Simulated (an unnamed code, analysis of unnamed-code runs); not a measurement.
**S_Sn in monolayer SnS: energy, spin and levels**

We look for the structure, spin, formation energy and gap states of neutral S_Sn in monolayer SnS. Model: a cell of 36 host atoms with 1 Sn taken out and 1 S put in.

Program: the unnamed code. Level of theory: plane-wave PAW DFT, PBE and HSE06; supercells relaxed in a periodic cell with vacuum, the primitive cell and the final single points with the Coulomb interaction cut along the normal. Results are calculated unless marked as measured.

## 1. The starting structure

The cell holds 36 atoms: 17 Sn and 19 S. Cell: a = 12.962 Å, b = 12.219 Å, c = 33.000 Å, α = 90.0°, β = 90.0°, γ = 90.0°. It derives from SnS (SnS monolayer (from Pnma)), repeated 3×3×1. Vacuum lies along c. Nearest the centre at fractional (0.495, 0.500, 0.541): S18 at 0.00 Å, S20 at 2.63 Å, S19 at 2.75 Å, S23 at 2.75 Å, S7 at 3.20 Å, S11 at 3.20 Å, Sn17 at 4.02 Å, Sn21 at 4.02 Å.

Structure file:

```xyz
36
Lattice="12.9617 0.0000 0.0000 0.0000 12.2195 0.0000 0.0000 0.0000 33.0000" Properties=species:S:1:pos:R:3
Sn   -0.0594   -0.0001   15.1474
Sn    2.1022    2.0364   17.8531
S     3.9504    0.0000   17.7617
S     1.7915    2.0370   15.2371
Sn   -0.0580    4.0729   15.1464
Sn    2.1020    6.1096   17.8539
S     3.9522    4.0733   17.7628
S     1.7911    6.1096   15.2380
Sn   -0.0591    8.1460   15.1470
Sn    2.1009   10.1827   17.8526
S     3.9508    8.1462   17.7627
S     1.7896   10.1831   15.2369
Sn    4.2624    0.0000   15.1458
Sn    6.4224    2.0362   17.8537
S     8.2724   -0.0002   17.7629
S     6.1117    2.0362   15.2378
Sn    4.2624    4.0731   15.1468
S     6.4218    6.1093   17.8539
S     8.2709    4.0730   17.7628
S     6.1122    6.1104   15.2378
Sn    4.2625    8.1460   15.1468
Sn    6.4225   10.1829   17.8542
S     8.2713    8.1469   17.7629
S     6.1113   10.1832   15.2382
Sn    8.5825   -0.0003   15.1470
Sn   10.7430    2.0370   17.8540
S    12.5918    0.0004   17.7632
S    10.4316    2.0367   15.2381
Sn    8.5827    4.0728   15.1467
Sn   10.7431    6.1096   17.8531
S    12.5925    4.0737   17.7621
S    10.4308    6.1100   15.2374
Sn    8.5818    8.1461   15.1469
Sn   10.7422   10.1829   17.8536
S    12.5922    8.1466   17.7630
S    10.4321   10.1828   15.2375
```

The cell's shortest repeat is 12.2 Å. The defect is built on the structure that the defect-free cell relaxes to from random displacements, which lies below the symmetric one at these k-points.

## 2. The perfect sheet

One layer is cut from the bulk crystal and relaxed, atoms and in-plane cell, with the Coulomb interaction cut along the normal so that the layer doesn't feel its images.

File cell/input.yaml:

```yaml
crystal:
  lattice:
    - [4.334, 0.0, 0.0]
    - [0.0, 3.987, 0.0]
    - [0.0, 0.0, 26.92544]
  atoms:
    - { symbol: Sn, position: [0.0, 0.0, 0.4456752] }
    - { symbol: Sn, position: [0.5, 0.5, 0.5543248] }
    - { symbol: S, position: [0.9009, 0.0, 0.5419291] }
    - { symbol: S, position: [0.4009, 0.5, 0.4580709] }
  periodic: [true, true, false]
basis:
  ecutwfc: 420
  xc_grid: 2
hamiltonian:
  xc: pbe
kpoints:
  mp_grid: { grid: [8, 8, 1] }
scf:
  occupations: { method: fermi_dirac, width: 0.02 }
  max_iter: 60
relax:
  f_tol: 0.005
  max_steps: 60
  cell: {}
output:
  forces: true
checkpoint:
  write: "../cell.run"
  compress: false
  write_wavefunctions: false
  write_every: 100000
```

Command:

```
dft run input.yaml --threads 4 --pin off --max-ram 10362MiB --backend cpu --events-out ev --progress --plain --runs-dir out
```

Numbers of over 12 decimals in the logs are rounded to 6 here.

Output:

```text
[... repeated set-up lines and file paths are left out, and long positions are rounded to six places ...]
Warning: crystal.periodic: the lattice vector that does not repeat stood 0.000° off the slab's normal, 26.925 Å along it as the deck builds it. [...]
crystal.periodic: the lattice vector that does not repeat stood 0.000° off the slab's normal, 26.925 Å along it as the deck builds it. [...]
Engine: dft, aarch64-unknown-linux-gnu
Pseudopotentials: kind: paw
Pseudopotential: Sn, paw, valence charge 14, recommended cutoff 420 eV (normal), Sn.paw
Pseudopotential: S, paw, valence charge 6, recommended cutoff 420 eV (normal), S.paw
Functional definition: PBE
  parameter kappa = 0.804
  parameter beta = 0.066725
  exchange = pbe_x(kappa = kappa, mu = beta*pi^2/3)
  correlation = pbe_c(beta = beta)
Crystal: 4 atoms, lattice volume = 512.357 Å³
Basis set: ecut = 420 eV, 10029 PW (Γ), exchange–correlation on 60×54×400 points (8 copies of the dense FFT grid, shifted against one another)
Bands: 24, of which v1, the nominal top of the filled ones, is band 20 counted from 1 (19 counted from 0)
Symmetry: 4 space group operations
Space group: Pmn21 (ITA 31), of the structure as read, at distance tolerance 8.0e-5 Å
k-points: 25 of 64 (time reversal used)
Non-local potential: Sn, projectors of the file, l = 0: 2, l = 1: 2, l = 2: 2, l = 3: 2
Non-local potential: S, projectors of the file, l = 0: 2, l = 1: 2, l = 2: 2
PAW form: soft (Blöchl's): semilocal exchange-correlation on the pseudo side does not see the compensation charge
PAW one-centre angular grid: Sn, 590 points (default); XC on 64 Gauss nodes
PAW one-centre angular grid: S, 110 points (default); XC on 64 Gauss nodes
Initial density: superposition of atomic densities (neutral atoms: chi_scale 0, normalization atom), corrected by the library's trained network
Initial wavefunctions: pseudopotential atomic-orbital guess
Functional: x = pbe(κ = 0.804, μ = 0.219515), c = pbe(β = 0.066725)
SCF iter   1: F=—  HF=-13854.175469 eV  |F-HF|=—  |Δ(HF+E_count)|=         —  Δρ=9.58e-4  dr2=1.02e-2  ethr=1.77e-3  ⟨swp⟩=12.8  Hψ=4358  notcnv=0
preconditioner: auto → Resta (q_TF=auto, 1.784 Å⁻¹)  ε∞=1.4  [insulator: Δε(μ)=1.525 eV  Ē_g=16.037 eV  σ=0.020 eV  W_gap=1.00  n_scr=48 (ndim 8)  ℏωp=10.4 eV  f_vac=0.757  D(μ)=0.00/eV (n_scr^D=0)  ε∞_Penn≈1.4  vacuum switching on, ρ_ref=1.9e-2 e/Å³]
SCF iter   2: F=—  HF=-13854.173384 eV  |F-HF|=—  |Δ(HF+E_count)|=   2.08e-3  Δρ=5.07e-4  dr2=3.21e-3  ethr=2.54e-5  ⟨swp⟩=4.2  Hψ=1737  notcnv=0
SCF iter   3: F=—  HF=-13854.172854 eV  |F-HF|=—  |Δ(HF+E_count)|=   5.30e-4  Δρ=2.35e-4  dr2=3.09e-4  ethr=8.04e-6  ⟨swp⟩=3.5  Hψ=1381  notcnv=0
[...]
relax step   5: F+E_penalty+E_count = -13854.19574638 eV  Δ(F+E_penalty+E_count) = -2.330e-4 eV  max|allowed force component| = 4.793e-3 eV/Å  Δτ_max = 0.0050 Å  P = -0.021 N/m  Ω = 525.084 Å³  energy of the carried Pulay correction = -4.442e-4 eV  fix = [c, alpha, beta]  reactions: c +0.000 N/m  (6 SCF iters, dr2 threshold 7.02e-9 eV, accepted)
[...]
relax step   8: F+E_penalty+E_count = -13854.19686837 eV  Δ(F+E_penalty+E_count) = -3.468e-4 eV  max|allowed force component| = 5.171e-4 eV/Å  Δτ_max = 0.0000 Å  P = +0.005 N/m  Ω = 521.808 Å³  fix = [c, alpha, beta]  reactions: c +0.000 N/m  stress off target by 5.89e-3 N/m on what of the cell is left free  SCF on the basis re-selected at this cell (its energy is not comparable with the rows above)  (6 SCF iters)
basis re-selected at this cell: Δ(F+E_penalty+E_count) = -3.468e-4 eV, ΔP = -0.001 N/m vs the last step (what re-selecting the basis moved, of the pressure what is left beyond the Pulay correction that the steps carried, after the strain that the cell walked [...]
SCF converged after 6 iterations
Free energy (F): -13854.196868 eV
Harris-Foulkes:  -13854.196868 eV  (|F-HF|=1.36e-10)
Internal energy: -13854.196868 eV  (E = F + TS)
E sigma→0 (E₀):  -13854.196868 eV
Fermi energy:    -3.880483 eV
--- Per-component energies (eV) ---
  E_band       = -703.383649
  E_kinetic    = 582.045216
  E_local      = -49668.406922  (includes V_loc(G=0)·N_el)
  E_nonlocal   = -8.481145
  E_hartree    = 24734.047712
  E_xc         = -959.476864
  E_vxc        = -366.156983  (∫ρ·V_xc dr)
  E_paw        = -9467.130112  (= ΣΔE_a)
  E_vpaw       = -710.479365  (= ΣTr[D̂ρ^β])
  E_aug_tail   = 0.000002  (compensation charges beyond the density's cutoff)
  E_ewald      = 20933.205244
  E_smearing   = -0.000000  (= −TS)
  E_closure    = 0.000000  (closes the sum)
  Σ components = -13854.196868   (vs F -13854.196868, Δ=0.00e0)
--- Forces (eV/Å), atoms counted from 1 ---
  atom   1  Sn     0.00009708    -0.00000000    -0.00014363
  atom   2  Sn     0.00009708    -0.00000000     0.00014363
  atom   3  S     -0.00009730     0.00000000    -0.00051708
  atom   4  S     -0.00009730     0.00000000     0.00051708
  max |Σ_I F_I| component: 4.49e-7 eV/Å
--- 2D stress c σ (N/m, compression-positive) ---
        0.003288      -0.000000       0.000000
       -0.000000       0.005890      -0.000000
        0.000000      -0.000000       0.000000
  P = ½ c Tr σ = 0.0046 N/m
--- Relaxed structure (7 steps of the walk, 7 accepted, 1 SCFs on fresh bases) ---
  F+E_penalty+E_count = -13854.19686837 eV   max|allowed force component| = 5.171e-4 eV/Å   (the final SCF, on the basis selected at the relaxed cell)
  cell:  # Å, volume = 521.8081 Å³
    - [4.320579, 0, 0]
    - [0, 4.073159, 0]
    - [0, 0, 29.650876571648]
  atoms:
    - { symbol: Sn, position: [-0.008371, 4.738348413140539e-19, 0.405858] }
    - { symbol: Sn, position: [0.491629, 0.500000, 0.502225] }
    - { symbol: S, position: [0.909271, 1.4033545950842782e-19, 0.492456] }
    - { symbol: S, position: [0.409271, 0.500000, 0.415626] }
```

Wall time 50 s (4 threads of Arm Neoverse V1, shared host); peak memory 0.82 GiB; 3.2 min of CPU time.

The in-plane vectors went from 4.334 and 3.987 Å, as in the bulk, to 4.321 and 4.073 Å; the layer is 2.86 Å thick between its outer atoms.

## 3. Does the sheet stay flat and symmetric?

The defect-free supercell is relaxed from atoms displaced by 0.08 Å at random. A buckling or a charge-density wave of the sheet itself would otherwise be counted to the defect.

File pristine.relax/input.yaml:

```yaml
crystal:
  lattice:
    - [12.9617369069, 0.0, 0.0]
    - [0.0, 12.219475888, 0.0]
    - [0.0, 0.0, 15.0]
  atoms:
    - { symbol: Sn, position: [-0.0027903553, 0.0, 0.4047542193] }
    - { symbol: Sn, position: [0.1638763114, 0.1666666667, 0.5952457807] }
    - { symbol: S, position: [0.3030903553, 0.0, 0.5759359225] }
    - { symbol: S, position: [0.1364236886, 0.1666666667, 0.4240640775] }
[... 26 atom lines left out ...]
    - { symbol: S, position: [0.9697570219, 0.3333333333, 0.5759359225] }
    - { symbol: S, position: [0.8030903553, 0.5, 0.4240640775] }
    - { symbol: Sn, position: [0.6638763114, 0.6666666667, 0.4047542193] }
    - { symbol: Sn, position: [0.8305429781, 0.8333333333, 0.5952457807] }
    - { symbol: S, position: [0.9697570219, 0.6666666667, 0.5759359225] }
    - { symbol: S, position: [0.8030903553, 0.8333333333, 0.4240640775] }
basis:
  ecutwfc: 420
  xc_grid: 2
hamiltonian:
  xc: pbe
kpoints:
  mp_grid: { grid: [1, 1, 1] }
scf:
  occupations: { method: fermi_dirac, width: 0.01 }
  max_iter: 60
output:
  forces: true
relax:
  f_tol: 0.015
  max_steps: 100
  random_displacement: { amplitude: 0.08, seed: 6721 }
```

Output:

```text
[...]
Crystal: 36 atoms, lattice volume = 2375.784 Å³
Basis set: ecut = 420 eV, 46401 PW (Γ), exchange–correlation on 180×180×216 points (8 copies of the dense FFT grid, shifted against one another)
Bands: 216, of which v1, the nominal top of the filled ones, is band 180 counted from 1 (179 counted from 0)
Symmetry: 1 space group operations
k-points: 1
[...]
SCF iter   1: F=—  HF=-124687.373689 eV  |F-HF|=—  |Δ(HF+E_count)|=         —  Δρ=1.40e-3  dr2=9.63e-2  ethr=1.77e-3  ⟨swp⟩=7.0  Hψ=887  notcnv=0
[...]
SCF iter   8: F=-124687.350072 eV  HF=-124687.350071 eV  |F-HF|=4.33e-7  |Δ(HF+E_count)|=   8.83e-8  Δρ=4.26e-6  dr2=4.00e-7  ethr=1.56e-9  ⟨swp⟩=4.0  Hψ=651  notcnv=0
SCF 1 converged in 8 iterations: F = -124687.350072 eV  dr2 = 4.00e-7
[...]
- { symbol: Sn, position: [0.162849, 0.499073, 0.590170] }
    - { symbol: S, position: [0.305593, 0.332432, 0.584093] }
    - { symbol: S, position: [0.138860, 0.499072, 0.415778] }
    - { symbol: Sn, position: [-0.003883, 0.665727, 0.409707] }
    - { symbol: Sn, position: [0.162757, 0.832401, 0.590083] }
    - { symbol: S, position: [0.305478, 0.665743, 0.584088] }
    - { symbol: S, position: [0.138741, 0.832431, 0.415700] }
    - { symbol: Sn, position: [0.329520, -0.000916, 0.409632] }
    - { symbol: Sn, position: [0.496164, 0.165717, 0.590155] }
    - { symbol: S, position: [0.638891, -0.000932, 0.584104] }
    - { symbol: S, position: [0.472191, 0.165723, 0.415761] }
[...]
- { symbol: Sn, position: [0.662834, 0.332390, 0.409690] }
    - { symbol: Sn, position: [0.829509, 0.499069, 0.590117] }
    - { symbol: S, position: [0.972188, 0.332457, 0.584052] }
    - { symbol: S, position: [0.805416, 0.499104, 0.415738] }
    - { symbol: Sn, position: [0.662765, 0.665731, 0.409701] }
    - { symbol: Sn, position: [0.829438, 0.832421, 0.590149] }
    - { symbol: S, position: [0.972170, 0.665773, 0.584106] }
    - { symbol: S, position: [0.805511, 0.832407, 0.415742] }
[key lines of the parts left out:]
SCF converged after 7 iterations
Free energy (F): -124688.116213 eV
Fermi energy:    0.813961 eV
```

It took 50 s on 4 threads; peak memory 1.9 GiB; 3.2 min of CPU time.

At the zone centre alone the symmetric supercell lies within 2 meV an atom of the primitive cell's dense mesh.

It ends 0.287 eV below the symmetric cell, with the primitive period kept: the supercell's coarser k-points move the atoms, and the defect is built on these positions.

## 4. Band edges against the vacuum level

With the interaction cut along the normal, the potential far from the sheet is the zero of energy, so band edges and defect states of different cells share one scale, as long as a cell has no dipole along the normal.

The cell differs from the one that the last finished run ended in (c 15.000 → 33.000 Å).

File host/input.yaml:

```yaml
crystal:
  lattice:
    - [12.9617369069, 0.0, 0.0]
    - [0.0, 12.219475888, 0.0]
    - [0.0, 0.0, 33.0]
  atoms:
    - { symbol: Sn, position: [-0.0045863732, -6.5333e-06, 0.4590125363] }
    - { symbol: Sn, position: [0.1621883169, 0.1666528798, 0.5410025485] }
    - { symbol: S, position: [0.3047725349, -1.2524e-06, 0.5382327792] }
    - { symbol: S, position: [0.1382120071, 0.1666979926, 0.461731059] }
    - { symbol: Sn, position: [-0.0044731535, 0.3333092676, 0.4589814575] }
[... 25 atom lines left out ...]
    - { symbol: S, position: [0.9715117041, 0.3333738829, 0.5382469518] }
    - { symbol: S, position: [0.8047402033, 0.5000212436, 0.4617405435] }
    - { symbol: Sn, position: [0.6620892517, 0.6666475062, 0.4589964569] }
    - { symbol: Sn, position: [0.8287620599, 0.8333376156, 0.5410182645] }
    - { symbol: S, position: [0.9714938462, 0.6666900679, 0.5382712484] }
    - { symbol: S, position: [0.8048354331, 0.8333240941, 0.4617423425] }
  periodic: [true, true, false]
basis:
  ecutwfc: 420
  xc_grid: 2
hamiltonian:
  xc: pbe
kpoints:
  mp_grid: { grid: [1, 1, 1] }
scf:
  occupations: { method: fixed }
  max_iter: 60
output:
  forces: true
  eigenvalues: true
  write_potential: true
  volumetric_format: npy
```

Output:

```text
[...]
Crystal: 36 atoms, lattice volume = 5226.726 Å³
Basis set: ecut = 420 eV, 102157 PW (Γ), exchange–correlation on 180×180×450 points (8 copies of the dense FFT grid, shifted against one another)
Bands: 216, of which v1, the nominal top of the filled ones, is band 180 counted from 1 (179 counted from 0)
Symmetry: 1 space group operations
[...]
k-points: 1
[...]
SCF iter   1: F=—  HF=-124688.140345 eV  |F-HF|=—  |Δ(HF+E_count)|=         —  Δρ=9.61e-4  dr2=9.07e-2  ethr=1.77e-3  ⟨swp⟩=8.0  Hψ=872  notcnv=0  defer=32
[...]
SCF iter   9: F=-124688.116229 eV  HF=-124688.116229 eV  |F-HF|=5.18e-8  |Δ(HF+E_count)|=   8.92e-8  Δρ=1.02e-6  dr2=6.12e-8  ethr=2.78e-11  ⟨swp⟩=28.0  Hψ=2731  notcnv=0
SCF 1 converged in 9 iterations: F = -124688.116229 eV  dr2 = 6.12e-8
[...]
SCF converged after 9 iterations
Free energy (F): -124688.116229 eV
[...]
Internal energy: -124688.116229 eV  (E = F + TS)
E sigma→0 (E₀):  -124688.116229 eV
Fermi energy:    -4.727900 eV
[...]
--- Forces (eV/Å), atoms counted from 1 ---
  atom   1  Sn     0.00101969     0.00089181    -0.00230037
  atom   2  Sn    -0.00009553     0.00041978     0.00044301
  atom   3  S      0.00036799    -0.00016110    -0.00009195
  atom   4  S     -0.00186151    -0.00024118     0.00120118
  atom   5  Sn     0.00064330     0.00053609    -0.00100093
  atom   6  Sn    -0.00013208    -0.00020123     0.00022481
  atom   7  S     -0.00126493    -0.00046503    -0.00050146
  atom   8  S     -0.00010631    -0.00001043    -0.00003265
[...]
atom  33  Sn     0.00023661     0.00056419    -0.00054873
  atom  34  Sn     0.00023153    -0.00036329     0.00042307
  atom  35  S     -0.00051873    -0.00164827    -0.00092839
  atom  36  S      0.00055525     0.00061288     0.00103969
  max |Σ_I F_I| component: 2.26e-5 eV/Å
--- Band table (eV) ---
[...]
° read free of the cell's end (the report's vacuum.weakly_bound_levels)
```

It took 48 s on 4 threads; peak memory 3.9 GiB; 3.1 min of CPU time.

No search for the edges ended, so they are those of this mesh alone, and the true gap can be smaller. The valence top lies 4.73 eV and the conduction bottom 2.93 eV below the vacuum level: a gap of 1.80 eV.

[end of part 1 of 3]

[Logs are printed without paths, hosts, clocks, repeated set-up lines and the standing remarks that a program may print on its own settings, such as how far it seeks lower states.]

[Hosts, paths, dates, database ids (printed as entryN), source tags and the programs' standing remarks are cut or masked in the printed files.]

[Maps of the electrostatic potential energy from the unnamed code leave out the sawtooth potential of an applied field or a dipole correction, so their vacuum need not be flat.]
